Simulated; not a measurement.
# W_Hf in HfO2 (P2_1/c), charge −1

One charge state (−1) of a substitutional impurity in HfO2 (P2_1/c), run in a cell of 96 host atoms with 1 Hf taken out and 1 W put in.

Method: plane-wave PAW DFT, r2SCAN; relaxation and single points of a defect supercell at fixed charge in a uniform background.

## 1. Set-up

The cell holds 96 atoms: 31 Hf, 64 O and 1 W. Its edges and angles: a = 10.229 Å, b = 10.363 Å, c = 10.593 Å, α = 90.0°, β = 99.5°, γ = 90.0°. It derives from HfO2 (space group P2_1/c). Nearest the centre at fractional (0.638, 0.521, 0.604): W88 at 0.00 Å, O93 at 2.04 Å, O22 at 2.05 Å, O68 at 2.14 Å, O84 at 2.14 Å, O91 at 2.16 Å, O53 at 2.24 Å, O90 at 2.25 Å. The cell carries charge −1.

The host's dielectric constants go in as inputs: principal values (4.68, 5.06, 5.10) for the electrons alone, principal values (15.30, 19.46, 21.76) with the ions, computed on the host (DFPT, PBEsol, on the r2SCAN cell), and a cell off the functional's own equilibrium shifts the ionic part.

The cell's shortest repeat is 10.2 Å.

The total moment is held at 3 μB.

## 2. Relaxing the atoms, r2SCAN

Each atom starts 0.05 Å or so off its site in a random direction. Forces are taken at one point at (¼, ¼, ¼). The cell holds 1 electron more than the neutral one, with a uniform background that keeps it neutral on the whole. The moment is locked at 3 μB to get this spin state; other moments, where tried, are runs of their own.

qm1_M3.relax/input.yaml

```yaml
crystal:
  lattice:
    - [10.22945049, 0.0, 0.00878192]
    - [0.0, 10.36262867, 0.0]
    - [-1.7504376, 0.0, 10.44767514]
  atoms:
    - { symbol: Hf, position: [0.13808867, 0.22908642, 0.35413071] }
    - { symbol: Hf, position: [0.36191133, 0.47908642, 0.39586929] }
[... 2 atom lines left out ...]
    - { symbol: O, position: [0.22399849, 0.37118579, 0.48921096] }
[... 5 atom lines left out ...]
    - { symbol: O, position: [0.46502867, 0.33326232, 0.32786839] }
[... 2 atom lines left out ...]
    - { symbol: Hf, position: [0.36191133, 0.47908642, 0.89586929] }
    - { symbol: Hf, position: [0.36191133, 0.27091358, 0.64586929] }
[... 6 atom lines left out ...]
    - { symbol: O, position: [0.46502867, 0.41673768, 0.57786839] }
    - { symbol: O, position: [0.46502867, 0.33326232, 0.82786839] }
[... 6 atom lines left out ...]
    - { symbol: O, position: [0.27600151, 0.62118579, 0.26078904] }
[... 4 atom lines left out ...]
    - { symbol: O, position: [0.46502867, 0.83326232, 0.32786839] }
    - { symbol: O, position: [0.03497133, 0.58326232, 0.42213161] }
[... 2 atom lines left out ...]
    - { symbol: Hf, position: [0.36191133, 0.77091358, 0.64586929] }
[... 2 atom lines left out ...]
    - { symbol: O, position: [0.27600151, 0.62118579, 0.76078904] }
    - { symbol: O, position: [0.27600151, 0.62881421, 0.51078904] }
[... 1 atom line left out ...]
    - { symbol: O, position: [0.03497133, 0.66673768, 0.67213161] }
    - { symbol: O, position: [0.46502867, 0.91673768, 0.57786839] }
    - { symbol: O, position: [0.46502867, 0.83326232, 0.82786839] }
    - { symbol: O, position: [0.03497133, 0.58326232, 0.92213161] }
    - { symbol: Hf, position: [0.63808867, 0.22908642, 0.35413071] }
    - { symbol: Hf, position: [0.86191133, 0.47908642, 0.39586929] }
[... 2 atom lines left out ...]
    - { symbol: O, position: [0.72399849, 0.37118579, 0.48921096] }
[... 2 atom lines left out ...]
    - { symbol: O, position: [0.72399849, 0.37881421, 0.23921096] }
[... 4 atom lines left out ...]
    - { symbol: Hf, position: [0.63808867, 0.22908642, 0.85413071] }
    - { symbol: Hf, position: [0.86191133, 0.47908642, 0.89586929] }
    - { symbol: Hf, position: [0.86191133, 0.27091358, 0.64586929] }
[... 1 atom line left out ...]
    - { symbol: O, position: [0.72399849, 0.37118579, 0.98921096] }
    - { symbol: O, position: [0.77600151, 0.12118579, 0.76078904] }
    - { symbol: O, position: [0.77600151, 0.12881421, 0.51078904] }
    - { symbol: O, position: [0.72399849, 0.37881421, 0.73921096] }
    - { symbol: O, position: [0.53497133, 0.16673768, 0.67213161] }
    - { symbol: O, position: [0.96502867, 0.41673768, 0.57786839] }
    - { symbol: O, position: [0.96502867, 0.33326232, 0.82786839] }
[... 1 atom line left out ...]
    - { symbol: Hf, position: [0.63808867, 0.72908642, 0.35413071] }
[... 3 atom lines left out ...]
    - { symbol: O, position: [0.72399849, 0.87118579, 0.48921096] }
    - { symbol: O, position: [0.77600151, 0.62118579, 0.26078904] }
    - { symbol: O, position: [0.77600151, 0.62881421, 0.01078904] }
[... 1 atom line left out ...]
    - { symbol: O, position: [0.53497133, 0.66673768, 0.17213161] }
[... 2 atom lines left out ...]
    - { symbol: O, position: [0.53497133, 0.58326232, 0.42213161] }
    - { symbol: Hf, position: [0.63808867, 0.72908642, 0.85413071] }
[... 1 atom line left out ...]
    - { symbol: Hf, position: [0.86191133, 0.77091358, 0.64586929] }
    - { symbol: W, position: [0.63808867, 0.52091358, 0.60413071], spin: 3.0 }
[... 1 atom line left out ...]
    - { symbol: O, position: [0.77600151, 0.62118579, 0.76078904] }
    - { symbol: O, position: [0.77600151, 0.62881421, 0.51078904] }
    - { symbol: O, position: [0.72399849, 0.87881421, 0.73921096] }
    - { symbol: O, position: [0.53497133, 0.66673768, 0.67213161] }
[... 2 atom lines left out ...]
    - { symbol: O, position: [0.53497133, 0.58326232, 0.92213161] }
  host:
    repeats: [2, 2, 2]
    atoms:
      - { symbol: Hf, position: [0.27617734, 0.45817284, 0.70826142] }
      - { symbol: Hf, position: [0.72382266, 0.95817284, 0.79173858] }
      # ... 10 more atoms of the perfect host
total_charge: -1
basis:
  ecutwfc: 500
  xc_grid: 2
hamiltonian:
  xc: r2scan
  pseudopotentials: { kind: paw, paw: { folder: soft_1 } }
kpoints:
  mp_grid: { grid: [1, 1, 1], shift: [0.25, 0.25, 0.25] }
magnetization:
  spin_polarized: true
  initial_magnetization: 3
  spin_locking: { lock_magnetization: hard }
scf:
  occupations: { method: fixed }
  max_iter: 80
output:
  forces: true
  charged_corrections:
    epsilon: [[5.04, 0.0, 0.14], [0.0, 5.06, 0.0], [0.14, 0.0, 4.74]]
    static_epsilon: [[21.35, 0.0, 1.58], [0.0, 19.46, 0.0], [1.58, 0.0, 15.71]]
    defect_position: [0.638089, 0.520914, 0.604131]
relax:
  f_tol: 0.02
  max_steps: 80
  random_displacement: { amplitude: 0.05, seed: 5355 }
checkpoint:
  write: "../qm1_M3.relax.run"
  compress: false
  write_wavefunctions: true
  write_every: 100000
```

Command:

```
> dft run input.yaml --threads 32 --pin off --max-ram 56524MiB --backend cuda --events-out ev --progress --plain --runs-dir out --max-vram 78GiB
```

Output:

```text
Warning: This run holds its total moment fixed (magnetization.spin_locking.lock_magnetization: hard) and mixes its density by anderson or broyden (scf.mixing.algorithm, typed or taken by auto). Slabs  [...]
Engine: dft, aarch64-unknown-linux-gnu
[...]
Pseudopotential: Hf, paw, valence charge 26, recommended cutoff 500 eV (meta_gga), soft_1/Hf.paw
Pseudopotential: O, paw, valence charge 6, recommended cutoff 500 eV (meta_gga), soft_1/O.paw
Pseudopotential: W, paw, valence charge 14, recommended cutoff 500 eV (meta_gga), soft_1/W.paw
Functional definition: r2SCAN
[...]
Crystal: 96 atoms, lattice volume = 1107.655 Å³
Basis set: ecut = 500 eV, 28081 PW (Γ), exchange–correlation on 150×160×160 points (8 copies of the dense FFT grid, shifted against one another)
Bands: 725, of which v1, the nominal top of the filled ones, is band 603 counted from 1 (602 counted from 0)
[...]
k-points: 1
[...]
Functional: x = r2scan, c = r2scan; τ floored in thin density (d = 2e-4 eV/Å³)
SCF iter   1: F=—  HF=-534732.371278 eV  |F-HF|=—  |Δ(HF+E_count)|=         —  Δρ=5.62e-2 (↑5.62e-2 ↓4.51e-2)  dr2=1.75e2  dr2_τ=2.10e0  dr2_m=3.49e0  M=3.000 μB ∫|m|=3.217 μB  β_m=1.20  ethr=3.10e-3  [...]
[...]
spin=Collinear: Resta preconditioning applied to the charge; magnetization (m = ρ↑ − ρ↓) channel mixes plain (no charge-response kernel on spin).
SCF iter   2: F=—  HF=-534711.035096 eV  |F-HF|=—  |Δ(HF+E_count)|=    2.13e1  Δρ=3.31e-2 (↑3.09e-2 ↓3.31e-2)  dr2=7.10e1  dr2_τ=4.64e-1  dr2_m=1.26e-1  M=3.000 μB ∫|m|=3.186 μB  β_m=1.20  ethr=3.10e- [...]
[...]
SCF 1 converged in 17 iterations: F = -534708.105599 eV  dr2 = 1.18e-6
[...]
SCF 2 converged in 9 iterations: F = -534709.752305 eV  dr2 = 5.51e-5
[...]
SCF 8 converged in 2 iterations: F = -534710.654962 eV  dr2 = 3.00e-8
[...]
```

Elapsed: 18 s, on 1 × NVIDIA GB200 with 32 threads of Arm Neoverse V2, shared host; peak memory 4.2 GiB; 56 s of CPU time.

Relaxation path:

```
step  energy less that of the first step (eV)  largest force component (eV/Å)
   1                                   0.0000                          2.8895
   2                                  -1.6467                          1.0309
   3                                  -2.4664                          0.4184
   4                                  -2.5342                          0.2120
   5                                  -2.5479                          0.0715
   6                                  -2.5490                          0.0252
   7                                  -2.5494                          0.0059
```

The atoms that moved most (Å, from the sites as typed, ahead of the random displacement, the mean shift of all atoms taken out):

```
atom      dx      dy      dz  length
 O90   0.140   0.140   0.160   0.254
 W88  -0.068  -0.094  -0.185   0.219
 O22  -0.099  -0.013   0.012   0.101
 O84  -0.056   0.049  -0.051   0.090
 O95   0.052   0.056  -0.012   0.078
Hf39   0.055  -0.032   0.000   0.063
 O79  -0.017  -0.017   0.047   0.052
Hf87  -0.029  -0.038   0.016   0.051
```

The largest force component ends at 0.0059 eV/Å, within the tolerance of 0.02 eV/Å. The energy fell by 2.55 eV, counted from the randomly displaced start.

Neighbours of W88 at the end:

```
atom  distance (Å)
 O22         2.021
 O84         2.067
 O93         2.106
 O53         2.151
 O91         2.214
 O68         2.221
 O90         2.713
 Hf2         3.157
```

## 3. Single point on the relaxed structure

The relaxed structure is kept and the sampling changed to a 2×2×2 shifted mesh. This run also reports how far each state near the gap is spread, and the spin density at the nuclei.

The sampling is now a 2×2×2 shifted mesh.

qm1_M3.point/input.yaml

```yaml
crystal:
  checkpoint: "../qm1_M3.relax.run"
  host: checkpoint
total_charge: -1
basis:
  ecutwfc: 500
  xc_grid: 2
hamiltonian:
  xc: r2scan
  pseudopotentials: { kind: paw, paw: { folder: soft_1 } }
kpoints:
  mp_grid: { grid: [2, 2, 2], shift: [0.5, 0.5, 0.5] }
magnetization:
  spin_polarized: true
  initial_magnetization: 3
  spin_locking: { lock_magnetization: hard }
scf:
  occupations: { method: fermi_dirac, width: 0.01 }
  max_iter: 80
output:
  forces: true
  eigenvalues: true
  charged_corrections:
    epsilon: [[5.04, 0.0, 0.14], [0.0, 5.06, 0.0], [0.14, 0.0, 4.74]]
    static_epsilon: [[21.35, 0.0, 1.58], [0.0, 19.46, 0.0], [1.58, 0.0, 15.71]]
    defect_position: [0.638089, 0.520914, 0.604131]
  eigenstates: { localisation: true }
  populations: true
  efg: {}
checkpoint:
  read: "../qm1_M3.relax.run"
  write: "../qm1_M3.point.run"
  compress: false
  write_wavefunctions: false
  write_every: 100000
```

Output:

```text
[...]
crystal.checkpoint: the structure is that of <dir>, a `relax` run, at its step 7: its result, under r2scan at a charge of -1 e; 96 atoms read, 1 with a starting moment; crystal.structure_sha256 for th [...]
Hf, W: output.efg is read without spin–orbit coupling, which moves field gradients at and beside such atoms by some per cent and up to a factor of two; PAW files take it under magnetization.noncolline [...]
[...]
Crystal: 96 atoms, lattice volume = 1107.655 Å³
Basis set: ecut = 500 eV, 28081 PW (Γ), exchange–correlation on 150×160×160 points (8 copies of the dense FFT grid, shifted against one another)
Bands: 725, of which v1, the nominal top of the filled ones, is band 603 counted from 1 (602 counted from 0)
[...]
k-points: 4 of 8 (time reversal used)
[...]
SCF 1 converged in 5 iterations: F = -534710.648040 eV  dr2 = 4.90e-8
[...]
SCF converged after 5 iterations
[...]
--- Löwdin populations: 96 sites ---
[...]
spilling = 0.002757 (of n_electrons = 1205.000000)
[...]
```

Elapsed: 16 s, on 1 × NVIDIA GB200 with 32 threads; peak memory 5.1 GiB.

Under r2SCAN at a 2×2×2 shifted mesh the largest force component on this structure is 0.01 eV/Å.

States next to the filling edge at the first k-point, on the run's own zero (eigenstates.tsv). The participation number counts the atoms that a state is spread over, of 96; bands count from 0.

```
spin  band  energy (eV)  occupation  participation  largest share on  share
down   595       12.090        1.00           41.5               O93   0.07
down   596       12.137        1.00           47.5               O90   0.06
down   597       12.187        1.00           42.5               O90   0.05
down   598       12.241        1.00           20.5               O90   0.16
down   599       12.400        1.00           34.3               O93   0.07
down   600       12.445        1.00           37.7               O95   0.06
down   601       17.300        0.00           62.0               Hf2   0.03
down   602       17.352        0.00           66.1               W88   0.03
down   603       17.477        0.00           66.0               Hf2   0.03
down   604       17.616        0.00           55.7               W88   0.04
down   605       17.647        0.00           54.9              Hf28   0.04
  up   598       12.210        1.00           32.9               O90   0.09
  up   599       12.382        1.00           28.0               O93   0.06
  up   600       12.433        1.00           29.6               O95   0.07
  up   601       15.655        1.00            2.4               W88   0.64
  up   602       15.754        1.00            2.5               W88   0.62
  up   603       16.075        1.00            2.4               W88   0.63
  up   604       17.308        0.00           56.6               Hf4   0.04
  up   605       17.410        0.00           61.0              Hf74   0.04
  up   606       17.503        0.00           62.1               Hf4   0.03
  up   607       17.643        0.00           54.4               Hf3   0.04
  up   608       17.676        0.00           52.2              Hf28   0.05
```

Under r2SCAN at the first k-point of a 2×2×2 shifted mesh, the highest filled state is spin up, spread over 2 of 96 atoms, and the lowest empty one, 1.23 eV above it, is spin down, spread over 62 of 96 atoms.

The largest moments in the atoms' spheres: W88 1.27, O90 0.03, O22 0.03, O84 0.03, O91 0.03, O53 0.03 μB.

Contact couplings A = (2/3) μ0 ge μB gN μN ρs / (2S h), for each element's most abundant magnetic isotope:

```
atom  isotope  distance from the centre (Å)  contact spin density (e/Å³)  A (MHz)
 W88     183W                          0.22                        -13.8   -128.5
 O90      17O                          2.50                        0.518    -15.5
 Hf2    177Hf                          3.34                        0.771      6.9
 O91      17O                          2.19                        0.191     -5.7
Hf63    177Hf                          3.40                        0.563      5.0
Hf50    177Hf                          3.44                        0.501      4.5
Hf73    177Hf                          3.41                        0.467      4.2
 O68      17O                          2.13                        0.115     -3.4
 O84      17O                          2.22                        0.108     -3.2
Hf15    177Hf                          3.94                        0.356      3.2
```

From the caveats of place-levels on the r2SCAN run of this state at a 2×2×2 shifted mesh, each cut to its opening words:

- charge −1 (3 μB): its displacements don't fall off away from the defect: farther atoms stand 0.014 Å off the host's places
- charge −1 (3 μB): flagged: stability check not made

## 4. Results

* charge: −1
* total moment: 3.00 μB, locked in the input
* energy gained in the first finished relaxation of this state as set up: 2.55 eV, from the randomly displaced start
* largest displacement from the ideal sites: 0.25 Å
* neighbours of W88: O 2.02, O 2.07, O 2.11, O 2.15, O 2.21, O 2.22 Å
* correction by place-levels, image charge and alignment (r2SCAN): 0.15 eV
* move of W88 off its site: 0.22 Å
* highest filled state at the first k-point: spin up, spread over 2 of 96 atoms
* lowest empty state at the first k-point: 1.23 eV above it, spin down, spread over 62 of 96 atoms
* largest contact hyperfine coupling: -128 MHz (183W, W88)

At charge −1 the cell relaxes by 2.55 eV from its start (a figure that depends in part on that start) in its first finished relaxation; after the last one (r2SCAN) atoms stand up to 0.25 Å from the ideal sites; at the first k-point the highest filled state is spread over 2 of 96 atoms and the lowest empty one lies 1.23 eV above it. place-levels (r2SCAN) holds charge −1 at 3 μB (lowest) and 1 μB (0.23 eV over the lowest), and puts (0/−1) at 4.19 eV above the valence top, with a gap of 4.60 eV. The energy fell by 2.549 eV from the randomly displaced start; against the sites as typed, O90 ends farthest off, by 0.25 Å, once the mean shift is taken out. Against a neutral run at the same places, place-levels reads the difference in charge as narrow (1.03 Å where it is widest against the cell, wide from 1.75 Å); the carrier so read can be that of either run. Limits: r2SCAN makes the gap too small and tends to spread out bound carriers; spin–orbit coupling, which can matter with heavy atoms, is left out.

[Logs are printed without paths, hosts, clocks, repeated set-up lines and the standing remarks that a program may print on its own settings, such as how far it seeks lower states.]

[Hosts, paths, dates, database ids (printed as entryN), source tags and the programs' standing remarks are cut or masked in the printed files.]

[A defect's name tells the site on which it was built; relaxed atoms can leave that site.]

[For some hosts the program warned that the k-mesh of the response run may be too coarse for force constants and the static dielectric constant; such warnings are not shown here.]
